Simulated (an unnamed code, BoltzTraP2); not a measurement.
# Cu2O (Cuprite): gap and masses at several levels of theory

Aim: how much do the gap and the masses of Cu2O (Cuprite) depend on the level of theory, and what does each level cost?

Calculated with the unnamed code; DFT PBEsol, scalar-relativistic, plane waves, PAW, in the first sound run; inputs show where later runs differ.

Experimental background.

“Magneto-absorption spectra of hydrogen-like yellow exciton series in cuprous oxide: excitons in strong magnetic fields” (2018, pmc:5959916) quotes from earlier work for Cu2O, cuprite (earlier experiment): effective mass (electron, lowest conduction band, in m0) 0.99 m0 [Literature cyclotron resonance value; may include polaronic enhancement].

The database entry behind the starting cell differs from later determinations by our own check (0.1 to 0.3 % short, probably kX units), so it need not match the best structure at ambient conditions.

## 1. The starting structure

The structure is cubic, space group Pn-3m (No. 224). Conventional cell: a = 4.260 Å, b = 4.260 Å, c = 4.260 Å, α = 90.00°, β = 90.00°, γ = 90.00°. Cu has 2 O at 1.84 Å nearest. O has 4 Cu at 1.84 Å nearest. Farther neighbours and most contacts between anions are not listed.

## 2. Run at the given cell

The cell keeps its given size, so that the results do not carry the functional's error in volume. Symmetry or small forces leave the ions in place.

The input, input.yaml:

```yaml
crystal:
  lattice:
    - [4.26, 0.0, 0.0]
    - [0.0, 4.26, 0.0]
    - [0.0, 0.0, 4.26]
  atoms:
    - { symbol: Cu, position: [0.25, 0.25, 0.25] }
    - { symbol: Cu, position: [0.25, 0.75, 0.75] }
    - { symbol: Cu, position: [0.75, 0.75, 0.25] }
    - { symbol: Cu, position: [0.75, 0.25, 0.75] }
    - { symbol: O, position: [0.0, 0.0, 0.0] }
    - { symbol: O, position: [0.5, 0.5, 0.5] }
kpoints:
  mp_grid: { grid: [8, 8, 8] }
hamiltonian:
  xc: pbesol
scf:
  occupations: { method: gaussian, width: 0.02 }
output:
  forces: true
  stress: true
  eigenvalues: true
  populations: true
```

The run is started by

```console
$ dft run input.yaml --threads 4 --pin off --max-ram 16384MiB --backend cpu --events-out ev --progress --plain --runs-dir out
```

Numbers of over 12 decimals in the logs are rounded to 6 here.

What it wrote:

```text
Engine: dft, aarch64-unknown-linux-gnu
Pseudopotentials: kind: paw
Pseudopotential: Cu, paw, valence charge 19, recommended cutoff 420 eV (normal), Cu.paw
Pseudopotential: O, paw, valence charge 6, recommended cutoff 420 eV (normal), O.paw
Functional definition: PBEsol
  exchange = pbesol_x
  correlation = pbesol_c
Crystal: 6 atoms, lattice volume = 77.309 Å³
[...]
k-point 2: bands = [... 40 lower, 9.2802, 9.4441, 10.6749, 10.6749, 11.8516, 12.9010, 13.3723, 17.7453, ... 5 higher]
  k-point 34: bands = [... 40 lower, 9.8188, 10.2600, 10.2600, 10.2600, 13.1954, 13.1954, 13.1954, 15.6672, ... 5 higher]
--- Löwdin populations: 6 sites ---
  site symbol       q [e]
     0     Cu     18.4472
     1     Cu     18.4472
     2     Cu     18.4472
     3     Cu     18.4472
     4      O      6.9160
     5      O      6.9160
  spilling = 0.004311 (of n_electrons = 88.000000)
[key lines of the parts left out:]
SCF converged after 8 iterations
Free energy (F): -27473.924407 eV
Fermi energy:    11.076296 eV
P = ⅓ Tr σ = -3.2723 GPa (-32.723 kbar)
```

The job ended after 2.3 s (4 threads of Arm Neoverse V2, shared host; peak memory 0.45 GiB; 8.6 s of CPU time).

This step gave:

| Item | Value |
| --- | --- |
| free energy | -27473.9244 eV |
| pressure | -3.272 GPa |
| energy per atom | -4578.9874 eV |
| volume per atom | 12.88 Å³ |
| VBM k | 0, 0, 0 |
| CBM k | 0, 0, 0 |
| gap on the ground-state mesh | 0.4982 eV |
| direct gap on the ground-state mesh | 0.4982 eV |

At this level the gap is 0.50 eV on the k-mesh of the self-consistent run, which can miss the band edges.

## 3. Curvature at the band edges

The curvature is taken from levels at small steps around each extremum, in 13 directions and at two step lengths.

input.yaml, the sections that differ from step 2:

```yaml
scf:
  occupations: { method: gaussian, width: 0.01 }
  n_extra_bands: 12
output:
  eigenvalues: true
  eigenstates:
    kpoints:
      - [0.0, 0.0, 0.0]
      - [0.005424, 0.0, 0.0]
      - [0.0, 0.005424, 0.0]
      - [0.0, 0.0, 0.005424]
      - [0.003835348, 0.003835348, 0.0]
      - [0.003835348, -0.003835348, 0.0]
      - [0.003835348, 0.0, 0.003835348]
      - [0.003835348, 0.0, -0.003835348]
      [... 151 more points cut here ...]
checkpoint:
  read: start.run
  write: ck
  compress: false
  write_wavefunctions: false
  write_every: 100000
# crystal, kpoints, hamiltonian: as in step 2
```

What it wrote:

```text
Warning: checkpoint.read: basis.xc_grid differs: saved 2, current 1 (points along each axis for each point of the dense box; where the key is left out runs that use forces, runs that use the stress, dielectric runs by a finite field, finite-displacement phonons, runs of phonons.displacement_patterns under a GGA or a meta-GGA, phonons by method: dfpt, dielectric runs by the response, runs on support functions, runs on [...]
[...]
--- Band table (eV; the first three rows and the last of 35) ---
  k-point 0: bands = [... 40 lower, 9.2783, 10.8267, 10.8267, 10.8267, 11.3249, 11.9741, 11.9741, 18.6929, ... 8 higher]
  k-point 1: bands = [... 40 lower, 9.2628, 10.2216, 10.7874, 10.7874, 11.4615, 12.2315, 12.6229, 18.3580, ... 8 higher]
  k-point 2: bands = [... 40 lower, 9.2802, 9.4440, 10.6748, 10.6748, 11.8516, 12.9010, 13.3723, 17.7453, ... 8 higher]
  k-point 34: bands = [... 40 lower, 9.8188, 10.2599, 10.2599, 10.2599, 13.1954, 13.1954, 13.1954, 15.6672, ... 8 higher]
[key lines of the parts left out:]
SCF converged after 2 iterations
Free energy (F): -27473.924413 eV
Fermi energy:    11.075928 eV
```

Elapsed: 7.3 s, on 4 threads; peak memory 0.57 GiB; 28 s of CPU time.

Numbers from this step:

| Quantity | Value |
| --- | --- |
| gap | 0.4982 eV |
| least direct gap at the extrema | 0.4982 eV |

Principal masses from central differences at 0.008 and 0.03 1/Å; none where several bands meet, where no mass tensor could be fitted or where the gap at the point is too small for a parabola. Band extrema:

| band | point | k1 | k2 | k3 | valleys in the zone | degeneracy | E - E_VBM (eV) | direct gap there (eV) | m1 (m_e) | m2 (m_e) | m3 (m_e) | DOS mass of one valley (m_e) | conductivity mass (m_e) | non-parabolicity (1/eV) |
| --- | --- | --- | --- | --- | --- | --- | --- | --- | --- | --- | --- | --- | --- | --- |
| conduction | Γ | 0 | 0 | 0 | 1 | 1 | 0.4982 | 0.4982 | 0.94 | 0.94 | 0.94 | 0.94 | 0.94 | - |
| valence | Γ | 0 | 0 | 0 | 1 | 3 | 0 | 0.4982 | - | - | - | - | - | - |
| valence | R | -0.5 | -0.5 | -0.5 | 1 | 3 | -0.5668 | 2.936 | - | - | - | - | - | - |

The refined gap is 0.498 eV, within a few meV of the value on the ground-state mesh. The valence top is threefold here, which spin–orbit coupling would split.

## 4. Ground state, PBE with spin–orbit coupling

This step: DFT PBE, spin-orbit coupling, plane waves, PAW (unnamed code).

input.yaml, the sections that differ from step 3:

```yaml
hamiltonian:
  xc: pbe
  pseudopotentials: { kind: paw_fr }
scf:
  occupations: { method: gaussian, width: 0.01 }
output:
  forces: true
  stress: true
  eigenvalues: true
  populations: true
magnetization:
  noncollinear: true
  spin_orbit: true
# crystal, kpoints: as in step 3
# checkpoint: removed
```

What it wrote:

```text
[...]
non-collinear run that drives no moment, with spin-orbit: no starting moment large enough to seed its density (crystal.atoms[].spin), no starting occupations that ask for one, no magnetisation constraint and no magnetic field, so the semilocal B_xc is pinned to zero
Crystal: 6 atoms, lattice volume = 77.309 Å³
[...]
k-point 34: bands = [... 84 lower, 10.3945, 10.3945, 10.5187, 10.5187, 13.3604, 13.3604, 13.4528, 13.4528, ... 14 higher]
--- Löwdin populations: 6 sites ---
  site symbol       q [e]
     0     Cu     18.4427
     1     Cu     18.4427
     2     Cu     18.4427
     3     Cu     18.4427
     4      O      6.9321
     5      O      6.9321
  spilling = 0.004148 (of n_electrons = 88.000000)
[key lines of the parts left out:]
SCF converged after 10 iterations
Magnetization: |M| = 0.0000 μB,  M = (+0.0000, +0.0000, +0.0000) μB
Free energy (F): -27634.441199 eV
Fermi energy:    11.312864 eV
P = ⅓ Tr σ = 3.1968 GPa (31.968 kbar)
```

Wall time 19 s (4 threads); peak memory 1 GiB; 76 s of CPU time.

This step gave:

```yaml
free_energy: -27634.4412 eV
pressure: 3.197 GPa
energy_per_atom: -4605.7402 eV
gap_on_the_ground_state_mesh: 0.4487 eV
direct_gap_on_the_ground_state_mesh: 0.4487 eV
```

Between step 2 and this run (PBE spin-orbit and smearing width 0.01 eV) the value for the gap on the ground-state mesh moves from 0.498 eV to 0.449 eV.

## 5. Effective masses, PBE with spin–orbit coupling

input.yaml, the sections that differ from step 4:

```yaml
scf:
  occupations: { method: gaussian, width: 0.01 }
  n_extra_bands: 24
output:
  eigenvalues: true
  eigenstates:
    kpoints:
      - [0.0, 0.0, 0.0]
      - [0.005424, 0.0, 0.0]
      - [0.0, 0.005424, 0.0]
      - [0.0, 0.0, 0.005424]
      - [0.003835348, 0.003835348, 0.0]
      - [0.003835348, -0.003835348, 0.0]
      - [0.003835348, 0.0, 0.003835348]
      - [0.003835348, 0.0, -0.003835348]
      [... 151 more points cut here ...]
checkpoint:
  read: start.run
  write: ck
  compress: false
  write_wavefunctions: false
  write_every: 100000
# crystal, kpoints, hamiltonian, magnetization: as in step 4
```

What it wrote:

```text
[...]
Crystal: 6 atoms, lattice volume = 77.309 Å³
Basis set: ecut = 420 eV, 1503 PW (Γ)
Bands: 112, of which v1, the nominal top of the filled ones, is band 88 counted from 1 (87 counted from 0)
Symmetry: 48 space group operations + 48 with time reversal
[...]
k-points: 35 of 512
[...]
k-point 0: bands = [... 84 lower, 10.9596, 10.9596, 11.0885, 11.0885, 11.5372, 11.5372, 12.2107, 12.2107, ... 20 higher]
  k-point 1: bands = [... 84 lower, 10.9210, 10.9210, 11.0106, 11.0106, 11.6725, 11.6725, 12.4652, 12.4652, ... 20 higher]
  k-point 2: bands = [... 84 lower, 10.8127, 10.8127, 10.8942, 10.8942, 12.0597, 12.0597, 13.1297, 13.1297, ... 20 higher]
  k-point 34: bands = [... 84 lower, 10.3945, 10.3945, 10.5187, 10.5187, 13.3604, 13.3604, 13.4528, 13.4528, ... 20 higher]
[key lines of the parts left out:]
SCF converged after 3 iterations
Magnetization: |M| = 0.0000 μB,  M = (+0.0000, +0.0000, +0.0000) μB
Free energy (F): -27634.441217 eV
Fermi energy:    11.312889 eV
```

It took 1.9 min on 4 threads; peak memory 1.6 GiB; 7.5 min of CPU time.

This step gave:

```
gap                             : 0.4487 eV
valence splittings              : 0.1289, 0.1289 eV below the top, at the valence-band maximum
split-off energy at Γ           : -0.1289 eV
least direct gap at the extrema : 0.4487 eV
```

Principal masses from central differences at 0.008 and 0.03 1/Å; none where several bands meet, where no mass tensor could be fitted or where the gap at the point is too small for a parabola. Band extrema:

| band | point | k1 | k2 | k3 | valleys in the zone | degeneracy | E - E_VBM (eV) | direct gap there (eV) | m1 (m_e) | m2 (m_e) | m3 (m_e) | DOS mass of one valley (m_e) | conductivity mass (m_e) | non-parabolicity (1/eV) |
| --- | --- | --- | --- | --- | --- | --- | --- | --- | --- | --- | --- | --- | --- | --- |
| conduction | Γ | 0 | 0 | 0 | 1 | 2 | 0.4487 | 0.4487 | 0.95 | 0.95 | 0.95 | 0.95 | 0.95 | - |
| valence | Γ | 0 | 0 | 0 | 1 | 2 | 0 | 0.4487 | 0.357 | 0.357 | 0.357 | 0.357 | 0.357 | - |
| valence | R | -0.5 | -0.5 | -0.5 | 1 | 2 | -0.5699 | 2.842 | 1.19 | 1.19 | 1.19 | 1.19 | 1.19 | - |

The gap goes from 0.50 eV at the first level to 0.45 eV.

## 6. Self-consistent run, BLYP

This step: DFT BLYP, scalar-relativistic, plane waves, PAW (unnamed code).

input.yaml, the sections that differ from step 5:

```yaml
hamiltonian:
  xc: blyp
scf:
  occupations: { method: gaussian, width: 0.01 }
output:
  forces: true
  stress: true
  eigenvalues: true
  populations: true
# crystal, kpoints: as in step 5
# magnetization: removed
# checkpoint: removed
```

What it wrote:

```text
[...]
Crystal: 6 atoms, lattice volume = 77.309 Å³
Basis set: ecut = 420 eV, 1503 PW (Γ), exchange–correlation on 60×60×60 points (8 copies of the dense FFT grid, shifted against one another)
Bands: 53, of which v1, the nominal top of the filled ones, is band 44 counted from 1 (43 counted from 0)
Symmetry: 48 space group operations
[...]
k-points: 35 of 512
[...]
k-point 2: bands = [... 40 lower, 9.7496, 9.9809, 11.1515, 11.1515, 12.4875, 13.6269, 14.0220, 18.4165, ... 5 higher]
  k-point 34: bands = [... 40 lower, 10.3509, 10.7262, 10.7262, 10.7262, 13.9299, 13.9299, 13.9299, 16.2511, ... 5 higher]
--- Löwdin populations: 6 sites ---
  site symbol       q [e]
     0     Cu     18.4461
     1     Cu     18.4461
     2     Cu     18.4461
     3     Cu     18.4461
     4      O      6.9432
     5      O      6.9432
  spilling = 0.003741 (of n_electrons = 88.000000)
[key lines of the parts left out:]
SCF converged after 8 iterations
Free energy (F): -27673.693528 eV
Fermi energy:    11.631206 eV
P = ⅓ Tr σ = 8.5075 GPa (85.075 kbar)
```

It took 2.4 s on 4 threads; peak memory 0.45 GiB.

This step gave:

* free energy: -27673.6935 eV
* pressure: 8.508 GPa
* energy per atom: -4612.2823 eV
* gap on the ground-state mesh: 0.6624 eV
* direct gap on the ground-state mesh: 0.6624 eV

Against step 2 (now BLYP and smearing width 0.01 eV), the gap on the ground-state mesh goes from 0.498 to 0.662 eV.

## 7. Curvature at the band edges, BLYP

The geometry of step 3 again, with the functional changed.

input.yaml, the sections that differ from step 6:

```yaml
scf:
  occupations: { method: gaussian, width: 0.01 }
  n_extra_bands: 12
output:
  eigenvalues: true
  eigenstates:
    kpoints:
      - [0.0, 0.0, 0.0]
      - [0.005424, 0.0, 0.0]
      - [0.0, 0.005424, 0.0]
      - [0.0, 0.0, 0.005424]
      - [0.003835348, 0.003835348, 0.0]
      - [0.003835348, -0.003835348, 0.0]
      - [0.003835348, 0.0, 0.003835348]
      - [0.003835348, 0.0, -0.003835348]
      [... 151 more points cut here ...]
checkpoint:
  read: start.run
  write: ck
  compress: false
  write_wavefunctions: false
  write_every: 100000
# crystal, kpoints, hamiltonian: as in step 6
```

Total energies of two functionals don't compare.

What it wrote:

```text
[...]
Crystal: 6 atoms, lattice volume = 77.309 Å³
Basis set: ecut = 420 eV, 1503 PW (Γ), exchange–correlation on 60×60×60 points (8 copies of the dense FFT grid, shifted against one another)
Bands: 56, of which v1, the nominal top of the filled ones, is band 44 counted from 1 (43 counted from 0)
Symmetry: 48 space group operations
[...]
k-points: 35 of 512
[...]
--- Band table (eV; the first three rows and the last of 35) ---
  k-point 0: bands = [... 40 lower, 9.7415, 11.2998, 11.2998, 11.2998, 11.9623, 12.7310, 12.7310, 19.2548, ... 8 higher]
  k-point 1: bands = [... 40 lower, 9.7260, 10.7530, 11.2613, 11.2613, 12.0987, 12.9765, 13.3113, 18.9689, ... 8 higher]
  k-point 2: bands = [... 40 lower, 9.7495, 9.9808, 11.1514, 11.1514, 12.4875, 13.6269, 14.0220, 18.4165, ... 8 higher]
  k-point 34: bands = [... 40 lower, 10.3508, 10.7261, 10.7261, 10.7261, 13.9299, 13.9299, 13.9299, 16.2510, ... 8 higher]
[key lines of the parts left out:]
SCF converged after 2 iterations
Free energy (F): -27673.693528 eV
Fermi energy:    11.631133 eV
```

Run time: 7.1 s. Hardware: 4 threads; peak memory 0.58 GiB; 27 s of CPU time.

This step gave:

```
gap                             : 0.6624 eV
least direct gap at the extrema : 0.6624 eV
```

Principal masses from central differences at 0.008 and 0.03 1/Å; none where several bands meet, where no mass tensor could be fitted or where the gap at the point is too small for a parabola. Band extrema:

| band | point | k1 | k2 | k3 | valleys in the zone | degeneracy | E - E_VBM (eV) | direct gap there (eV) | m1 (m_e) | m2 (m_e) | m3 (m_e) | DOS mass of one valley (m_e) | conductivity mass (m_e) | non-parabolicity (1/eV) |
| --- | --- | --- | --- | --- | --- | --- | --- | --- | --- | --- | --- | --- | --- | --- |
| conduction | Γ | 0 | 0 | 0 | 1 | 1 | 0.6624 | 0.6624 | 0.94 | 0.94 | 0.94 | 0.94 | 0.94 | - |
| valence | Γ | 0 | 0 | 0 | 1 | 3 | 0 | 0.6624 | - | - | - | - | - | - |
| valence | R | -0.5 | -0.5 | -0.5 | 1 | 3 | -0.5737 | 3.204 | - | - | - | - | - | - |

The gap goes from 0.50 eV at the first level to 0.66 eV.

## 8. Self-consistent run, r2SCAN

The same cell under r2SCAN, with the cutoff that its files recommend.

This step: DFT r2SCAN, scalar-relativistic, plane waves, PAW (unnamed code).

input.yaml, the sections that differ from step 7:

```yaml
hamiltonian:
  xc: r2scan
scf:
  occupations: { method: gaussian, width: 0.01 }
output:
  forces: true
  stress: true
  eigenvalues: true
  populations: true
  write_density: true
  write_potential: true
  elf: true
  volumetric_format: npy
# crystal, kpoints: as in step 7
# checkpoint: removed
```

What it wrote:

```text
[...]
Crystal: 6 atoms, lattice volume = 77.309 Å³
Basis set: ecut = 500 eV, 1935 PW (Γ), exchange–correlation on 128×128×128 points (64 copies of the dense FFT grid, shifted against one another)
Bands: 53, of which v1, the nominal top of the filled ones, is band 44 counted from 1 (43 counted from 0)
Symmetry: 48 space group operations
[...]
k-points: 35 of 512
[...]
k-point 2: bands = [... 40 lower, 9.1589, 9.4410, 10.6571, 10.6571, 12.1043, 13.1966, 13.6315, 18.1404, ... 5 higher]
  k-point 34: bands = [... 40 lower, 9.8875, 10.2050, 10.2050, 10.2050, 13.5164, 13.5164, 13.5164, 16.0456, ... 5 higher]
--- Löwdin populations: 6 sites ---
  site symbol       q [e]
     0     Cu     18.4279
     1     Cu     18.4279
     2     Cu     18.4279
     3     Cu     18.4279
     4      O      6.9732
     5      O      6.9732
  spilling = 0.003885 (of n_electrons = 88.000000)
[key lines of the parts left out:]
SCF converged after 8 iterations
Free energy (F): -27659.838755 eV
Fermi energy:    11.187506 eV
P = ⅓ Tr σ = -1.2505 GPa (-12.505 kbar)
```

Elapsed: 5 s, on 4 threads; peak memory 0.6 GiB.

This step gave:

```yaml
free_energy: -27659.8388 eV
pressure: -1.251 GPa
energy_per_atom: -4609.9731 eV
gap_on_the_ground_state_mesh: 0.7709 eV
direct_gap_on_the_ground_state_mesh: 0.7709 eV
```

Between step 6 and this run (r2SCAN and cutoff 500 eV) the value for the gap on the ground-state mesh moves from 0.662 eV to 0.771 eV.

(Continued in part 2 of 2.)

[Launcher and loader lines and one remark on files are left out of these logs.]

[Logs are printed without paths, hosts, clocks, repeated set-up lines and the standing remarks that a program may print on its own settings, such as how far it seeks lower states.]

[Hosts, paths, dates, database ids (printed as entryN), source tags and the programs' standing remarks are cut or masked in the printed files.]
